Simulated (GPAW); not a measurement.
# Cost against accuracy in the optics of MgO (Periclase)

How far do the settings move the optical read-outs of MgO (Periclase)? The cell comes from an older database entry, whose edges can differ from later determinations, mostly by under a per cent.

Method: DFT, PBE, plane-wave PAW (GPAW data sets), scalar-relativistic, RPA, optical limit, in GPAW 26.7.0.

This is a report of a sequence of runs, with most program output left out.

The database entry behind the starting cell differs from later determinations by our own check (about 0.1 % long), so it need not match the best structure at ambient conditions.

### 1. The starting structure

The structure is cubic, space group Fm-3m (No. 225). Conventional cell: a = 4.217 Å, b = 4.217 Å, c = 4.217 Å, α = 90.00°, β = 90.00°, γ = 90.00°. Nearest to Mg lie 6 O at 2.11 Å. Nearest to O lie 6 Mg at 2.11 Å. Farther neighbours and most contacts between anions are not listed.

Coordinates:

```
Mg O
1.0
     0.00000    2.10850    2.10850
     2.10850    0.00000    2.10850
     2.10850    2.10850    0.00000
Mg O
1 1
Direct
  0.00000 0.00000 0.00000
  0.50000 0.50000 0.50000
```

### 2. Ground state

First the ground state: is it a metal or has it a gap?

This step: DFT, PBE, plane-wave PAW (GPAW data sets), scalar-relativistic, ground state (GPAW 26.7.0).

gs.py reads:

```python
from ase import Atoms
from ase.dft.bandgap import bandgap
from gpaw import GPAW, PW, FermiDirac

atoms = Atoms(['Mg', 'O'],
              cell=[[0.000000000000, 2.108500000000, 2.108500000000],
                    [2.108500000000, 0.000000000000, 2.108500000000],
                    [2.108500000000, 2.108500000000, 0.000000000000]],
              scaled_positions=[[0.000000000000, 0.000000000000, 0.000000000000],
                                [0.500000000000, 0.500000000000, 0.500000000000]],
              pbc=[True, True, True])
atoms.calc = GPAW(mode=PW(550), xc='PBE', kpts={'size': (10, 10, 10), 'gamma': True},
                  occupations=FermiDirac(0.05), maxiter=150, txt='gs.txt')
print('energy (eV)', atoms.get_potential_energy())
print('Fermi level (eV)', atoms.calc.get_fermi_level())
print('valence electrons', atoms.calc.get_number_of_electrons())
print('gap (eV)', bandgap(atoms.calc, output=None)[0])
print('direct gap (eV)', bandgap(atoms.calc, direct=True, output=None)[0])
atoms.calc.write('gs.gpw')
```

On the command line:

```
$ OMP_NUM_THREADS=1 python gs.py
```

Run time: 15 s. Hardware: 1 thread of Arm Neoverse N1, shared host; peak memory 0.13 GiB.

Read-outs, printed or worked out from the files:

```
energy                 : -12.02 eV
Fermi energy           : 5.821 eV
gap on the k-mesh      : 4.715 eV
direct gap on the mesh : 4.715 eV
electrons              : 16
```

There is a gap, 4.72 eV on this mesh (points off the mesh can give less), so no carriers' term is needed.

### 3. Bands for the response

The response needs many more empty bands than the density does.

This step: DFT, PBE, plane-wave PAW (GPAW data sets), scalar-relativistic, bands at fixed density (GPAW 26.7.0).

nscf.py reads:

```python
from ase.dft.bandgap import bandgap
from gpaw import GPAW, FermiDirac

calc = GPAW('gs.gpw').fixed_density(kpts={'size': (17, 17, 17), 'gamma': True}, nbands=28, convergence={'bands': 22},
                                    occupations=FermiDirac(0.001), txt='nscf.txt')
print('gap (eV)', bandgap(calc, output=None)[0])
print('direct gap (eV)', bandgap(calc, direct=True, output=None)[0])
print('top band over the Fermi level (eV)', min(calc.get_eigenvalues(kpt=k)[21] for k in range(len(calc.get_ibz_k_points()))) - calc.get_fermi_level())
calc.write('full.gpw', mode='all')
```

On the command line:

```
$ OMP_NUM_THREADS=1 python nscf.py
```

Run time: 83 s. Hardware: 1 thread; peak memory 0.19 GiB.

### 4. Dielectric function, RPA

Local fields let the induced charge screen the field inside the cell, which as a rule lowers ε, most along directions where the density is uneven.

This step: DFT, PBE, plane-wave PAW (GPAW data sets), scalar-relativistic, RPA, optical limit (GPAW 26.7.0).

df.py reads:

```python
from gpaw.response.df import DielectricFunction

df = DielectricFunction('full.gpw', frequencies={'type': 'nonlinear', 'domega0': 0.03, 'omega2': 8},
                        ecut=70,
                        eta=0.12,
                        nbands=22,
                        txt='df.txt')
for direction in ['x']:
    df.get_dielectric_function(xc='RPA', direction=direction, filename=f'df_{direction}.csv')
```

On the command line:

```
$ OMP_NUM_THREADS=1 python df.py
```

It took 18 s on 1 thread; peak memory 0.22 GiB.

Read-outs, printed or worked out from the files:

| Item | Value |
| --- | --- |
| electronic dielectric constant ε∞, mean over x, y and z (by symmetry where fewer were run) | 3.025 |
| main peak of Im epsilon, first axis | 11.16 eV |

The Im ε, E ∥ x has structure finer than the step of the table below, so its rows give means over 0.5 eV, whole bins alone (the curve runs from 0 to 14.0 eV). Peaks (eV: height): 8.77: 3.49, 11.18: 4.87.

Values under the direct gap are tails of Lorentzian lines. The Im ε, E ∥ x by photon energy; means over each step:

```
photon energy (eV)  Im ε, E ∥ x
               0.5      0.00239
               1.0      0.00491
               1.5      0.00769
               2.0       0.0109
               2.5       0.0150
               3.0       0.0205
               3.5       0.0288
               4.0       0.0448
               4.5        0.114
               5.0        0.464
               5.5        0.793
               6.0        0.890
               6.5         1.05
               7.0         1.28
               7.5         1.39
               8.0         1.82
               8.5         2.72
               9.0         3.15
               9.5         2.92
              10.0         2.61
              10.5         3.19
              11.0         4.29
              11.5         3.66
              12.0         2.93
              12.5         2.35
              13.0         2.22
              13.5         1.68
```

### 5. Scissors of 0.25 eV

The gap is opened by hand; the transitions move up and the static response falls.

df.py: that of step 4 with these lines changed.

```diff
@@ -6,2 +6,3 @@
                         nbands=22,
+                        eshift=0.25,
                         txt='df.txt')
```

On the command line:

```
$ OMP_NUM_THREADS=1 python df.py
```

Wall time 18 s (1 thread); peak memory 0.22 GiB.

This step gave:

- electronic dielectric constant ε∞, mean over x, y and z (by symmetry where fewer were run): 2.981
- main peak of Im epsilon, first axis: 11.41 eV

The Im ε has structure finer than the step of the table below, so its rows give means over 0.5 eV, whole bins alone (the curve runs from 0 to 14.0 eV). Peaks (eV: height): base run 8.77: 3.49, 11.18: 4.87; scissors of 0.25 eV 8.96: 3.48, 11.40: 4.87.

The runs together. The Im ε by photon energy; means over each step:

```
photon energy (eV)  base run  scissors of 0.25 eV
               0.5   0.00239              0.00219
               1.0   0.00491              0.00448
               1.5   0.00769              0.00699
               2.0    0.0109              0.00988
               2.5    0.0150               0.0134
               3.0    0.0205               0.0180
               3.5    0.0288               0.0246
               4.0    0.0448               0.0356
               4.5     0.114               0.0631
               5.0     0.464                0.258
               5.5     0.793                0.624
               6.0     0.890                0.800
               6.5      1.05                 1.11
               7.0      1.28                 1.08
               7.5      1.39                 1.36
               8.0      1.82                 1.59
               8.5      2.72                 2.17
               9.0      3.15                 3.07
               9.5      2.92                 3.03
              10.0      2.61                 2.86
              10.5      3.19                 2.83
              11.0      4.29                 3.54
              11.5      3.66                 4.39
              12.0      2.93                 3.22
              12.5      2.35                 2.52
              13.0      2.22                 2.27
              13.5      1.68                 2.01
```

ε∞ goes from 3.02 to 2.98 and the main peak goes from 11.2 to 11.4 eV, at about the same cost with the bands' step included (this step alone took 18 s, against 18 s).

### 6. Scissors of 0.5 eV

A scissors shift moves all empty bands up rigidly, as a cheap stand-in for the quasiparticle correction.

df.py: that of step 5 with these lines changed.

```diff
@@ -6,3 +6,3 @@
                         nbands=22,
-                        eshift=0.25,
+                        eshift=0.5,
                         txt='df.txt')
```

On the command line:

```
$ OMP_NUM_THREADS=1 python df.py
```

Run time: 18 s. Hardware: 1 thread; peak memory 0.22 GiB.

Read-outs, printed or worked out from the files:

| Item | Value |
| --- | --- |
| electronic dielectric constant ε∞, mean over x, y and z (by symmetry where fewer were run) | 2.939 |
| main peak of Im epsilon, first axis | 11.66 eV |

The Im ε has structure finer than the step of the table below, so its rows give means over 0.25 eV, whole bins alone (the curve runs from 0 to 14.0 eV). Peaks (eV: height): base run 8.767: 3.49, 11.177: 4.87; scissors of 0.5 eV 9.218: 3.51, 11.633: 4.86.

The runs together. Im ε against photon energy; means over each step:

```
photon energy (eV)  base run  scissors of 0.5 eV
              0.25   0.00119              1.0e-3
              0.50   0.00239             0.00201
              0.75   0.00362             0.00303
              1.00   0.00490             0.00410
              1.25   0.00625             0.00520
              1.50   0.00768             0.00637
              1.75   0.00923             0.00761
              2.00    0.0109             0.00896
              2.25    0.0128              0.0104
              2.50    0.0150              0.0120
              2.75    0.0174              0.0139
              3.00    0.0204              0.0159
              3.25    0.0240              0.0184
              3.50    0.0286              0.0213
              3.75    0.0349              0.0248
              4.00    0.0441              0.0294
              4.25    0.0601              0.0356
              4.50     0.102              0.0448
              4.75     0.228              0.0608
              5.00     0.511               0.102
              5.25     0.601               0.230
              5.50     0.824               0.509
              5.75     0.765               0.603
              6.00     0.873               0.825
              6.25      1.18               0.766
              6.50     0.990               0.875
              6.75      1.08                1.18
              7.00      1.28               0.991
              7.25      1.38                1.08
              7.50      1.38                1.28
              7.75      1.55                1.38
              8.00      1.82                1.38
              8.25      2.20                1.55
              8.50      2.60                1.82
              8.75      3.29                2.20
              9.00      3.07                2.60
              9.25      3.09                3.28
              9.50      2.81                3.07
              9.75      2.99                3.09
             10.00      2.48                2.82
             10.25      2.85                2.99
             10.50      3.19                2.48
             10.75      3.46                2.85
             11.00      4.37                3.19
             11.25      4.55                3.48
             11.50      3.61                4.35
             11.75      3.20                4.55
             12.00      2.94                3.60
             12.25      2.50                3.20
             12.50      2.33                2.95
             12.75      2.28                2.50
             13.00      2.23                2.33
             13.25      2.04                2.28
             13.50      1.62                2.23
             13.75      1.61                2.05
```

ε∞ goes from 3.02 to 2.94 and the main peak goes from 11.2 to 11.7 eV, at about the same cost with the bands' step included (this step alone took 18 s, against 18 s).

### 7. Scissors of 0.75 eV

df.py: that of step 6 with these lines changed.

```diff
@@ -6,3 +6,3 @@
                         nbands=22,
-                        eshift=0.5,
+                        eshift=0.75,
                         txt='df.txt')
```

On the command line:

```
$ OMP_NUM_THREADS=1 python df.py
```

Run time: 18 s. Hardware: 1 thread; peak memory 0.22 GiB.

Numbers from this step:

```
electronic dielectric constant ε∞, mean over x, y and z (by symmetry where fewer were run) : 2.899
main peak of Im epsilon, first axis                                                        : 11.91 eV
```

The Im ε has structure finer than the step of the table below, so its rows give means over 0.25 eV, whole bins alone (the curve runs from 0 to 14.0 eV). Peaks (eV: height): base run 8.767: 3.49, 11.177: 4.87; scissors of 0.75 eV 9.483: 3.53, 11.944: 4.84.

The runs together. The Im ε by photon energy; means over each step:

```
photon energy (eV)  base run  scissors of 0.75 eV
              0.25   0.00119               9.2e-4
              0.50   0.00239              0.00185
              0.75   0.00362              0.00279
              1.00   0.00490              0.00377
              1.25   0.00625              0.00478
              1.50   0.00768              0.00584
              1.75   0.00923              0.00697
              2.00    0.0109              0.00817
              2.25    0.0128              0.00948
              2.50    0.0150               0.0109
              2.75    0.0174               0.0125
              3.00    0.0204               0.0143
              3.25    0.0240               0.0164
              3.50    0.0286               0.0188
              3.75    0.0349               0.0216
              4.00    0.0441               0.0252
              4.25    0.0601               0.0297
              4.50     0.102               0.0359
              4.75     0.228               0.0451
              5.00     0.511               0.0610
              5.25     0.601                0.103
              5.50     0.824                0.230
              5.75     0.765                0.509
              6.00     0.873                0.603
              6.25      1.18                0.826
              6.50     0.990                0.767
              6.75      1.08                0.873
              7.00      1.28                 1.18
              7.25      1.38                0.994
              7.50      1.38                 1.08
              7.75      1.55                 1.28
              8.00      1.82                 1.38
              8.25      2.20                 1.38
              8.50      2.60                 1.55
              8.75      3.29                 1.82
              9.00      3.07                 2.20
              9.25      3.09                 2.60
              9.50      2.81                 3.29
              9.75      2.99                 3.08
             10.00      2.48                 3.09
             10.25      2.85                 2.81
             10.50      3.19                 2.99
             10.75      3.46                 2.48
             11.00      4.37                 2.86
             11.25      4.55                 3.20
             11.50      3.61                 3.47
             11.75      3.20                 4.37
             12.00      2.94                 4.55
             12.25      2.50                 3.60
             12.50      2.33                 3.20
             12.75      2.28                 2.95
             13.00      2.23                 2.50
             13.25      2.04                 2.33
             13.50      1.62                 2.28
             13.75      1.61                 2.24
```

ε∞ goes from 3.02 to 2.90 and the main peak goes from 11.2 to 11.9 eV, at about the same cost with the bands' step included (this step alone took 18 s, against 18 s).

### 8. Scissors of 1 eV

df.py: that of step 7 with these lines changed.

```diff
@@ -6,3 +6,3 @@
                         nbands=22,
-                        eshift=0.75,
+                        eshift=1,
                         txt='df.txt')
```

On the command line:

```
$ OMP_NUM_THREADS=1 python df.py
```

Elapsed: 18 s, on 1 thread; peak memory 0.22 GiB.

This step gave:

```
electronic dielectric constant ε∞, mean over x, y and z (by symmetry where fewer were run) : 2.861
main peak of Im epsilon, first axis                                                        : 12.16 eV
```

(Continued in part 2 of 2.)

[Machine, clock and banner lines and Python warnings are left out of the logs.]

[Logs are printed without paths, hosts, clocks, repeated set-up lines and the standing remarks that a program may print on its own settings, such as how far it seeks lower states.]

[Hosts, paths, dates, database ids (printed as entryN), source tags and the programs' standing remarks are cut or masked in the printed files.]
